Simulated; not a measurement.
**Quasiparticle gap of Te2Mo (layers cut from the bulk crystal)**

How far does one-shot GW move the PBEsol gap of Te2Mo (layers cut from the bulk crystal)?

Calculated with an electronic-structure code; PBEsol, then G0W0 on it, plane waves, PAW.

**1. The structure**

The cell holds 6 atoms: 4 Te and 2 Mo. Its edges and angles: a = 3.518 Å, b = 3.518 Å, c = 48.400 Å, α = 90.0°, β = 90.0°, γ = 120.0°. It derives from Te2Mo. Regions: layer 1, 3 atoms (2 Te and 1 Mo); layer 2, 3 atoms (2 Te and 1 Mo). Vacuum lies along c.

The start is a generated structure, not a measured one. At the settings of the band run the largest force is still 0.12 eV/Å. Spin-orbit coupling is left out unless a step names it. The Coulomb interaction is cut off across the vacuum.

The logs state that the PAW files were generated under PBE.

**2. Relaxation**

The structure is relaxed first.

This step: DFT, PBEsol-D3(BJ), plane waves, PAW; PAW set soft_1.

File input.yaml:

```yaml
crystal:
  lattice:
    - [3.5182, 0.0, 0.0]
    - [-1.7591, 3.0468505756, 0.0]
    - [0.0, 0.0, 48.4]
  atoms:
    - { symbol: Te, position: [0.33333333, 0.66666667, 0.3905786247] }
    - { symbol: Mo, position: [0.66666667, 0.33333333, 0.4278223112] }
    - { symbol: Te, position: [0.33333333, 0.66666667, 0.4650659977] }
    - { symbol: Te, position: [0.66666667, 0.33333333, 0.5349340023] }
    - { symbol: Mo, position: [0.33333333, 0.66666667, 0.5721776888] }
    - { symbol: Te, position: [0.66666667, 0.33333333, 0.6094213753] }
  periodic: [true, true, false]
kpoints:
  mp_grid: { grid: [9, 9, 1] }
hamiltonian:
  xc: pbesol
  dispersion: d3bj
  pseudopotentials: { kind: paw, paw: { folder: soft_1 }, xc_functional: pbe }
scf:
  occupations: { method: fermi_dirac, width: 0.02 }
relax:
  f_tol: 0.01
  max_steps: 100
  cell: {}
```

On the command line:

```bash
> dft run input.yaml --threads 2 --pin off --max-ram 73728MiB --backend cuda --events-out ev --progress --plain --runs-dir out --devices 1 --max-vram 13GiB
```

Numbers of over 12 decimals in the logs are rounded to 6 here.

What it wrote:

```text
GPUs: using 1 of 1 available (devices: 1).
Engine: dft, x86_64-unknown-linux-gnu
Pseudopotentials: kind: paw
Pseudopotential: Te, paw, valence charge 16, recommended cutoff 420 eV (normal), soft_1/Te.paw
Pseudopotential: Mo, paw, valence charge 14, recommended cutoff 420 eV (normal), soft_1/Mo.paw
Functional definition: PBEsol
  exchange = pbesol_x
  correlation = pbesol_c
device memory: the entry about to start is reckoned to put 3.5 GiB on a device that reports 49.6 GiB free (of which the cap on the GPU budget leaves the run 13.0 GiB)
GPU FFT provider: cuFFT
GPU libraries: cuBLAS 13.8.2, cuFFT 12.4.0, cuSOLVER 12.3.4
Crystal: 6 atoms, lattice volume = 518.820 Å³
Basis set: ecut = 420 eV, 10115 PW (Γ), exchange–correlation on 48×48×648 points (8 copies of the dense FFT grid, shifted against one another)
Bands: 56, of which v1, the nominal top of the filled ones, is band 46 counted from 1 (45 counted from 0)
Symmetry: 12 space group operations
Space group: P-3m1 (ITA 164), of the structure as read, at distance tolerance 8.0e-5 Å
k-points: 12 of 81
Non-local potential: Te, projectors of the file, l = 0: 2, l = 1: 2, l = 2: 2, l = 3: 1
Non-local potential: Mo, projectors of the file, l = 0: 3, l = 1: 2, l = 2: 2, l = 3: 1
PAW form: soft (Blöchl's): semilocal exchange-correlation on the pseudo side does not see the compensation charge
PAW frozen core: Te, regenerated for the run's functional, and the local potential with it (the file was generated under x = pbe(κ = 0.804, μ = 0.219515), c = pbe(β = 0.066725))
PAW frozen core: Mo, regenerated for the run's functional, and the local potential with it (the file was generated under x = pbe(κ = 0.804, μ = 0.219515), c = pbe(β = 0.066725))
PAW one-centre angular grid: Te, 590 points (default); XC on 64 Gauss nodes
PAW one-centre angular grid: Mo, 590 points (default); XC on 64 Gauss nodes
Initial density: superposition of atomic densities (neutral atoms: chi_scale 0, normalization atom)
Initial wavefunctions: pseudopotential atomic-orbital guess
GPU buffer pool allocated for 186624 grid points (all kernels)
GPU transforms: local potential and band sums: pruned to the plane-wave sphere, on 24×24×324
Functional: x = pbesol(κ = 0.804, μ = 0.123457), c = pbesol(β = 0.046)
SCF iter   1: F=—  HF=-37407.073204 eV  |F-HF|=—  |Δ(HF+E_count)|=         —  Δρ=2.75e-2  dr2=5.31e0  ethr=3.10e-3  ⟨swp⟩=21.2  Hψ=4898  notcnv=0
preconditioner: auto → Resta (q_TF=auto, 2.045 Å⁻¹)  ε∞=2.6  [insulator: Δε(μ)=1.094 eV  Ē_g=7.741 eV  σ=0.020 eV  W_gap=1.00  n_scr=30 (ndim 8)  ℏωp=9.8 eV  f_vac=0.696  D(μ)=0.00/eV (n_scr^D=0)  ε∞_Penn≈2.6  vacuum switching on, ρ_ref=4.3e-3 e/Å³]
SCF iter   2: F=—  HF=-37406.175261 eV  |F-HF|=—  |Δ(HF+E_count)|=   8.98e-1  Δρ=1.54e-2  dr2=4.65e0  ethr=3.10e-3  ⟨swp⟩=4.0  Hψ=1569  notcnv=0  defer=36
SCF iter   3: F=—  HF=-37405.733417 eV  |F-HF|=—  |Δ(HF+E_count)|=   4.42e-1  Δρ=1.03e-2  dr2=8.50e-1  ethr=3.10e-3  ⟨swp⟩=3.5  Hψ=1081  notcnv=0  defer=36
SCF iter   4: F=—  HF=-37405.616418 eV  |F-HF|=—  |Δ(HF+E_count)|=   1.17e-1  Δρ=4.36e-3  dr2=1.22e-1  ethr=9.24e-4  ⟨swp⟩=2.7  Hψ=1034  notcnv=0  defer=36
SCF iter   5: F=—  HF=-37405.601405 eV  |F-HF|=—  |Δ(HF+E_count)|=   1.50e-2  Δρ=6.37e-4  dr2=1.41e-3  ethr=1.32e-4  ⟨swp⟩=3.4  Hψ=1409  notcnv=0  defer=36
SCF iter   6: F=—  HF=-37405.601409 eV  |F-HF|=—  |Δ(HF+E_count)|=   3.53e-6  Δρ=2.15e-4  dr2=9.62e-4  ethr=1.53e-6  ⟨swp⟩=4.7  Hψ=1803  notcnv=0  defer=36
SCF iter   7: F=—  HF=-37405.601607 eV  |F-HF|=—  |Δ(HF+E_count)|=   1.98e-4  Δρ=1.64e-4  dr2=1.71e-3  ethr=1.05e-6  ⟨swp⟩=2.6  Hψ=868  notcnv=0  defer=36
SCF iter   8: F=—  HF=-37405.601615 eV  |F-HF|=—  |Δ(HF+E_count)|=   7.76e-6  Δρ=6.03e-5  dr2=2.21e-4  ethr=1.05e-6  ⟨swp⟩=2.3  Hψ=858  notcnv=0  defer=36
SCF iter   9: F=—  HF=-37405.601132 eV  |F-HF|=—  |Δ(HF+E_count)|=   4.82e-4  Δρ=1.95e-5  dr2=2.25e-5  ethr=2.40e-7  ⟨swp⟩=2.2  Hψ=861  notcnv=0  defer=36
SCF iter  10: F=—  HF=-37405.601783 eV  |F-HF|=—  |Δ(HF+E_count)|=   6.51e-4  Δρ=6.16e-6  dr2=2.82e-7  ethr=2.45e-8  ⟨swp⟩=2.7  Hψ=940  notcnv=0  defer=36
SCF iter  11: F=-37405.601783 eV  HF=-37405.601783 eV  |F-HF|=1.59e-8  |Δ(HF+E_count)|=   3.67e-9  Δρ=1.89e-6  dr2=2.62e-8  ethr=1.09e-10  ⟨swp⟩=8.0  Hψ=3248  notcnv=0
SCF 1 converged in 11 iterations: F = -37405.601783 eV  dr2 = 2.62e-8
  greatest PAW one-centre occupation: 0.998 electrons in one spin orbital (limit 2), on the Mo atom at site 4 (counted from 0), in its partial waves of l = 0
relax step   1: F+E_penalty+E_count = -37405.60178332 eV  Δ(F+E_penalty+E_count) = +0.000e0 eV  max|allowed force component| = 2.493e-1 eV/Å  Δτ_max = 0.0000 Å  P = -5.984 N/m  Ω = 518.820 Å³  fix = [c, alpha, beta]  reactions: c +0.000 N/m  (11 SCF iters, dr2 threshold 1.00e-7 eV, accepted)
[...]
relax step   2: F+E_penalty+E_count = -37405.70694465 eV  Δ(F+E_penalty+E_count) = -1.052e-1 eV  max|allowed force component| = 2.178e-1 eV/Å  Δτ_max = 0.1958 Å  P = +3.895 N/m  Ω = 483.257 Å³  energy of the carried Pulay correction = +2.382e-3 eV  fix = [c, alpha, beta]  reactions: c +0.000 N/m  (10 SCF iters, dr2 threshold 6.00e-7 eV, accepted)
[...]
relax step   3: F+E_penalty+E_count = -37405.72054857 eV  Δ(F+E_penalty+E_count) = -1.360e-2 eV  max|allowed force component| = 1.986e-1 eV/Å  Δτ_max = 0.0613 Å  P = -1.391 N/m  Ω = 500.690 Å³  energy of the carried Pulay correction = +1.179e-3 eV  fix = [c, alpha, beta]  reactions: c -0.000 N/m  (8 SCF iters, dr2 threshold 6.00e-7 eV, accepted)
[...]
relax step   4: F+E_penalty+E_count = -37405.73581572 eV  Δ(F+E_penalty+E_count) = -1.527e-2 eV  max|allowed force component| = 3.973e-2 eV/Å  Δτ_max = 0.0527 Å  P = +0.132 N/m  Ω = 495.971 Å³  energy of the carried Pulay correction = +1.498e-3 eV  fix = [c, alpha, beta]  reactions: c +0.000 N/m  (8 SCF iters, dr2 threshold 6.00e-7 eV, accepted)
[...]
relax step   5: F+E_penalty+E_count = -37405.73608453 eV  Δ(F+E_penalty+E_count) = -2.688e-4 eV  max|allowed force component| = 5.812e-2 eV/Å  Δτ_max = 0.0310 Å  P = -0.147 N/m  Ω = 495.349 Å³  energy of the carried Pulay correction = +1.540e-3 eV  fix = [c, alpha, beta]  reactions: c -0.000 N/m  (8 SCF iters, dr2 threshold 9.87e-8 eV, accepted)
[...]
relax step   6: F+E_penalty+E_count = -37405.73656688 eV  Δ(F+E_penalty+E_count) = -4.823e-4 eV  max|allowed force component| = 1.191e-3 eV/Å  Δτ_max = 0.0091 Å  P = +0.009 N/m  Ω = 495.733 Å³  energy of the carried Pulay correction = +1.514e-3 eV  fix = [c, alpha, beta]  reactions: c +0.000 N/m  (6 SCF iters, dr2 threshold 2.11e-7 eV, accepted)
[...]
relax step   7: F+E_penalty+E_count = -37405.73506509 eV  Δ(F+E_penalty+E_count) = +1.502e-3 eV  max|allowed force component| = 1.224e-3 eV/Å  Δτ_max = 0.0000 Å  P = +0.006 N/m  Ω = 495.733 Å³  fix = [c, alpha, beta]  reactions: c +0.000 N/m  stress off target by 6.03e-3 N/m on what of the cell is left free  SCF on the basis re-selected at this cell (its energy is not comparable with the rows above)  (9 SCF iters)
basis re-selected at this cell: Δ(F+E_penalty+E_count) = +1.502e-3 eV, ΔP = -0.003 N/m vs the last step (what re-selecting the basis moved, of the pressure what is left beyond the Pulay correction that the steps carried, after the strain that the cell walked since its last selection, with what the two solves' SCF thresholds leave and, on support functions, any second-order correction that the steps lacked; it is no m [...]
SCF converged after 9 iterations
Free energy (F): -37405.735065 eV
Harris-Foulkes:  -37405.735065 eV  (|F-HF|=1.75e-10)
Internal energy: -37405.735065 eV  (E = F + TS)
E sigma→0 (E₀):  -37405.735065 eV
Fermi energy:    -4.233879 eV
--- Per-component energies (eV) ---
  E_band       = -2725.366490
  E_kinetic    = 1543.509016
  E_local      = -594225.714044  (includes V_loc(G=0)·N_el)
  E_nonlocal   = 579.030040
  E_hartree    = 296070.552730
  E_xc         = -839.663473
  E_vxc        = -850.309840  (∫ρ·V_xc dr)
  E_paw        = -24687.132452  (= ΣΔE_a)
  E_vpaw       = -1912.988249  (= ΣTr[D̂ρ^β])
  E_aug_tail   = 0.000444  (compensation charges beyond the density's cutoff)
  E_ewald      = 284154.520149
  E_disp       = -2.755319  (pairwise vdW)
  E_core_change = 1.917845  (= ΣΔE_core)
  E_smearing   = -0.000000  (= −TS)
  E_closure    = 0.000000  (closes the sum)
  Σ components = -37405.735065   (vs F -37405.735065, Δ=0.00e0)
--- Forces (eV/Å), atoms counted from 1 ---
  atom   1  Te    -0.00000000     0.00000000     0.00095442
  atom   2  Mo     0.00000000    -0.00000000    -0.00059660
  atom   3  Te     0.00000000     0.00000000     0.00122433
  atom   4  Te     0.00000000    -0.00000000    -0.00122433
  atom   5  Mo     0.00000000     0.00000000     0.00059660
  atom   6  Te    -0.00000000    -0.00000000    -0.00095442
  max |Σ_I F_I| component: 9.25e-18 eV/Å
--- 2D stress c σ (N/m, compression-positive) ---
        0.006027       0.000000      -0.000000
        0.000000       0.006027       0.000000
       -0.000000       0.000000       0.000000
  P = ½ c Tr σ = 0.0060 N/m
--- Band table (eV; the first three rows and the last of 12) ---
  k-point 0: bands = [... 42 lower, -5.6639, -5.6314, -5.6314, -4.5846, -1.6009 (-1.6009°), -1.6009 (-1.6009°), -1.4184 (-1.4184°), -1.4184 (-1.4184°), ... 6 higher]
  k-point 1: bands = [... 42 lower, -5.8116, -5.6153, -5.5907, -4.7112, -2.2097, -2.1388, -2.1043, -1.9978, ... 6 higher]
  k-point 2: bands = [... 42 lower, -5.8575, -5.8553, -5.7761, -5.4839, -3.2681, -3.0321, -2.6113, -2.5284, ... 6 higher]
  k-point 11: bands = [... 42 lower, -6.7030, -6.7030, -5.0418, -4.8125, -3.5507, -3.5507, -3.5200, -2.7926, ... 6 higher]
  ° read free of the cell's end (the report's vacuum.weakly_bound_levels)
--- Relaxed structure (6 steps of the walk, 6 accepted, 1 SCFs on fresh bases) ---
  F+E_penalty+E_count = -37405.73506509 eV   max|allowed force component| = 1.224e-3 eV/Å   (the final SCF, on the basis selected at the relaxed cell)
  cell:  # Å, volume = 495.7334 Å³
    - [3.439031, 0.0, 0]
    - [-1.719516, 2.978288, 0]
    - [0, 0, 48.4]
  atoms:
    - { symbol: Te, position: [0.333333, 0.666667, 0.393591] }
    - { symbol: Mo, position: [0.666667, 0.333333, 0.431076] }
    - { symbol: Te, position: [0.333333, 0.666667, 0.468637] }
    - { symbol: Te, position: [0.666667, 0.333333, 0.531363] }
    - { symbol: Mo, position: [0.333333, 0.666667, 0.568924] }
    - { symbol: Te, position: [0.666667, 0.333333, 0.606409] }
```

Elapsed: 24 s, on 1 × NVIDIA H100 80GB HBM3 (shared by 6 runs) with 2 threads of AMD EPYC 7R13 (Zen 3), shared host; peak memory 1.1 GiB.

Relaxation path:

```tsv
step	energy less that of the first step (eV)	largest force component (eV/Å)	volume (Å³)
1	0.0000	0.2493	518.82
2	-0.1052	0.2178	483.26
3	-0.1188	0.1986	500.69
4	-0.1340	0.0397	495.97
5	-0.1343	0.0581	495.35
6	-0.1348	0.0012	495.73
7*	-0.1333	0.0012	495.73
```

Relaxation steps marked * repeat the geometry before them on a plane-wave basis chosen anew for their cell, so energy and pressure can jump there.

The run keeps the 12 symmetry operations that it works with, so distortions that break them were not tested.

```tsv
cell as run	before	after	change
a (Å)	3.518	3.439	-2.3 %
b (Å)	3.518	3.439	-2.3 %
```

The atoms that moved most (Å, along periodic axes as changes of fractional coordinates times the final cell, across vacuum about the mean position):

```tsv
atom	dx	dy	dz	length
Te3	0.000	0.000	0.173	0.173
Te4	0.000	0.000	-0.173	0.173
Mo5	0.000	0.000	-0.157	0.157
Mo2	0.000	0.000	0.157	0.157
Te6	0.000	0.000	-0.146	0.146
Te1	0.000	0.000	0.146	0.146
```

The relaxed structure:

```xyz
6
Lattice="3.4390 0.0000 0.0000 -1.7195 2.9783 0.0000 0.0000 0.0000 48.4000" Properties=species:S:1:pos:R:3
Te    0.0000    1.9855   19.0498
Mo    1.7195    0.9928   20.8641
Te    0.0000    1.9855   22.6820
Te    1.7195    0.9928   25.7180
Mo    0.0000    1.9855   27.5359
Te    1.7195    0.9928   29.3502
```

The program's warnings for this run: band table not solved further.

**3. The PBEsol band structure**

Levels along a band path and on the mesh show where this functional puts the band edges.

This step: DFT, PBEsol, plane waves, PAW; PAW set soft_1.

The cell differs from the one that the last finished run ended in (c 48.400 → 43.800 Å).

File input.yaml:

```yaml
crystal:
  lattice:
    - [3.4390311384, 0.0, 0.0]
    - [-1.7195155692, 2.9782883303, 0.0]
    - [0.0, 0.0, 43.8]
  atoms:
    - { symbol: Te, position: [0.3333333333, 0.6666666667, 0.3824154895] }
    - { symbol: Mo, position: [0.6666666667, 0.3333333333, 0.4238373024] }
    - { symbol: Te, position: [0.3333333333, 0.6666666667, 0.4653428773] }
    - { symbol: Te, position: [0.6666666667, 0.3333333333, 0.5346571227] }
    - { symbol: Mo, position: [0.3333333333, 0.6666666667, 0.5761626976] }
    - { symbol: Te, position: [0.6666666667, 0.3333333333, 0.6175845105] }
  periodic: [true, true, false]
kpoints:
  mp_grid: { grid: [6, 6, 1] }
  band_path:
    path:
      - [0, 0, 0]
      - [0.5, 0, 0]
      - [0.3333333333333, 0.3333333333333, 0]
      - [0, 0, 0]
    npoints: 10
hamiltonian:
  xc: pbesol
  pseudopotentials: { kind: paw, paw: { folder: soft_1 }, xc_functional: pbe }
scf:
  occupations: { method: fermi_dirac, width: 0.02 }
  n_extra_bands: 6
output:
  eigenvalues: true
  forces: true
  stress: true
  write_density: true
  write_potential: true
  elf: true
  volumetric_format: npy
```

What it wrote:

```text
[...]
GPUs: using 1 of 1 available (devices: 1).
[...]
GPU FFT provider: cuFFT
GPU libraries: cuBLAS 13.8.2, cuFFT 12.4.0, cuSOLVER 12.3.4
Crystal: 6 atoms, lattice volume = 448.618 Å³
Basis set: ecut = 420 eV, 8715 PW (Γ), exchange–correlation on 48×48×600 points (8 copies of the dense FFT grid, shifted against one another)
Bands: 52, of which v1, the nominal top of the filled ones, is band 46 counted from 1 (45 counted from 0)
Symmetry: 12 space group operations
[...]
k-points: 7 of 36
[...]
GPU buffer pool allocated for 172800 grid points (all kernels)
[...]
SCF iter   1: F=—  HF=-37404.383026 eV  |F-HF|=—  |Δ(HF+E_count)|=         —  Δρ=2.80e-2  dr2=4.67e0  ethr=3.10e-3  ⟨swp⟩=14.7  Hψ=2304  notcnv=0
[...]
SCF iter  11: F=-37402.979192 eV  HF=-37402.979192 eV  |F-HF|=5.14e-9  |Δ(HF+E_count)|=   4.59e-8  Δρ=1.21e-6  dr2=1.95e-8  ethr=1.09e-10  ⟨swp⟩=28.6  Hψ=4159  notcnv=0
SCF 1 converged in 11 iterations: F = -37402.979192 eV  dr2 = 1.95e-8
[...]
NSCF: frozen V_eff on 31 k-points
WARN: The output density's exchange-correlation potential varies sharply where the density is thin. Do not read a vacuum level from v_tot or v_xc, or from such a field of the output density. On a cell that repeats whose density bears no net charge and no dipole along the vacuum's axis use v_es (v_loc + v_h of the components); under efield.dipole_correction with no amplitude use v_es + v_field, which holds any externa [...]
SCF converged after 11 iterations
Free energy (F): -37402.979192 eV
[...]
Internal energy: -37402.979192 eV  (E = F + TS)
E sigma→0 (E₀):  -37402.979192 eV
Fermi energy:    -4.225286 eV
[...]
--- Forces (eV/Å), atoms counted from 1 ---
  atom   1  Te    -0.00000000     0.00000000    -0.11773304
  atom   2  Mo    -0.00000000    -0.00000000    -0.08516375
  atom   3  Te     0.00000000     0.00000000    -0.03937056
  atom   4  Te     0.00000000    -0.00000000     0.03937056
  atom   5  Mo    -0.00000000     0.00000000     0.08516375
  atom   6  Te     0.00000000    -0.00000000     0.11773304
  max |Σ_I F_I| component: 3.24e-17 eV/Å
--- 2D stress c σ (N/m, compression-positive) ---
        4.498844       0.000000       0.000000
        0.000000       4.498844       0.000000
        0.000000       0.000000       0.000000
  P = ½ c Tr σ = 4.4988 N/m
--- Band table (eV; the first three rows and the last of 7) ---
  k-point 0: bands = [... 42 lower, -5.6635, -5.6310, -5.6310, -4.5846, -1.6004 (-1.6004°), -1.6004 (-1.6004°), -1.4182, -1.4182, ... 2 higher]
  k-point 1: bands = [... 42 lower, -5.9242, -5.6845, -5.6575, -5.0454, -2.7771, -2.6589, -2.4680, -2.3253, ... 2 higher]
  k-point 2: bands = [... 42 lower, -6.0456, -5.8760, -5.4425, -5.3026, -3.4843, -3.1610, -3.0701, -2.8456, ... 2 higher]
  k-point 6: bands = [... 42 lower, -6.7026, -6.7026, -5.0391, -4.8098, -3.5502, -3.5502, -3.5195, -2.7922, ... 2 higher]
  ° read free of the cell's end (the report's vacuum.weakly_bound_levels)
```

Elapsed: 8.2 s, on 1 × NVIDIA H100 80GB HBM3 (shared by 6 runs) with 2 threads; peak memory 1.1 GiB; 7.2 s of CPU time.

This step gave:

| Item | Value |
| --- | --- |
| filled bands | 46 |
| gap | 0.6483 eV |
| valence top at | Γ |
| conduction bottom at | k = (0.200, 0.200, 0.000) |
| least direct gap | 1.260 eV |
| cell height | 43.8 Å |
| thickness between outer atoms | 10.30 Å |
| ionisation potential (top face) | 4.585 eV |
| electron affinity (top face) | 3.936 eV |

Over mesh and path the gap is 0.648 eV, from k = Γ to k = (0.200, 0.200, 0.000). The least direct gap found is 1.260 eV, at k = (0.333, 0.333, 0.000). On the 6×6×1 mesh alone the same run gives 0.754 eV, so that mesh misses an edge of PBEsol: 0.754 − 0.648 = +0.106 eV. The program's warnings for this run: xc potential rough in thin density.

Electronic bands along the path, in eV, zero at the top of the highest nominally filled band:

```tsv
point	band 43	band 44	band 45	band 46	band 47	band 48	band 49	band 50
Γ	-1.08	-1.05	-1.05	0.00	2.98	2.98	3.17	3.17
halfway	-1.27	-1.21	-1.13	-1.08	1.17	1.46	1.89	2.00
M	-1.18	-1.16	-0.56	-0.27	1.33	1.38	1.48	1.76
halfway	-2.21	-1.93	-0.62	-0.39	1.24	1.35	1.67	1.92
K	-2.12	-2.12	-0.45	-0.23	1.03	1.03	1.07	1.79
halfway	-1.21	-1.16	-0.90	-0.75	0.75	1.23	1.60	1.70
Γ	-1.08	-1.05	-1.05	0.00	2.98	2.98	3.17	3.17
```

ELF in the ca plane at fractional y = 0.333, with atoms of Mo and Te within 0.2 Å of it. It is the smooth field of the valence electrons, not physical close to the nuclei.

Values, 5 rows by 16 columns, each cell a mean:
```
0.00 0.00 0.00 0.00 0.01 0.08 0.31 0.43 0.41 0.45 0.41 0.28 0.38 0.44 0.42 0.29
0.00 0.00 0.00 0.00 0.00 0.01 0.08 0.23 0.55 0.57 0.24 0.09 0.48 0.20 0.21 0.31
0.00 0.00 0.00 0.00 0.01 0.07 0.29 0.42 0.43 0.47 0.40 0.27 0.39 0.42 0.41 0.29
0.00 0.00 0.00 0.00 0.03 0.35 0.62 0.52 0.36 0.33 0.52 0.56 0.19 0.38 0.39 0.22
0.00 0.00 0.00 0.00 0.04 0.37 0.63 0.52 0.37 0.33 0.52 0.57 0.19 0.36 0.37 0.22
```
Columns run along c (16.0 Å, from fractional 0.22 to 0.59 of the cell), rows up along a (3.4 Å). Atoms in or near the plane, at fractional coordinates: Mo at (0.42, 0.67), Te at (0.53, 0.67).

Electrostatic potential energy in the ca plane at fractional y = 0.333, with atoms of Mo and Te within 0.2 Å of it. With pseudopotentials it is smooth inside the atoms' cores, unlike the true potential.

Ten even steps from '0' (-45 eV) to '9' (0 eV), each cell a mean:
```
99999999999999999988887533688888999863247888
99999999999999999999985000168999999623523799
99999999999999999999983000048999998529962799
99999999999999999999984000058999998527942799
99999999999999999999886200378899999731115888
99999999999999999987788766788788999986578888
99999999999999999876678999987667899998888876
99999999999999999875578999987557899999998766
99999999999999999887788888887778999988888877
```
Columns run along c (16.0 Å, from fractional 0.22 to 0.59 of the cell; values clipped at the 3rd and 97th percentile), rows up along a (3.4 Å). Atoms in or near the plane, at fractional coordinates: Mo at (0.42, 0.67), Te at (0.53, 0.67).

(Part 1 of 2 ends here.)

[Paths, hosts, dates, memory and timing lines, banners, echoed tables and standing remarks are left out of the program output.]

[Logs are printed without paths, hosts, clocks, repeated set-up lines and the standing remarks that a program may print on its own settings, such as how far it seeks lower states.]

[Runs of the session that timed out or met a known fault of the program may be left out.]

[Cells called generated may have been cut or substituted from an entry of the Crystallography Open Database or the Materials Project.]

[Hosts, paths, dates, database ids (printed as entryN), source tags and the programs' standing remarks are cut or masked in the printed files.]
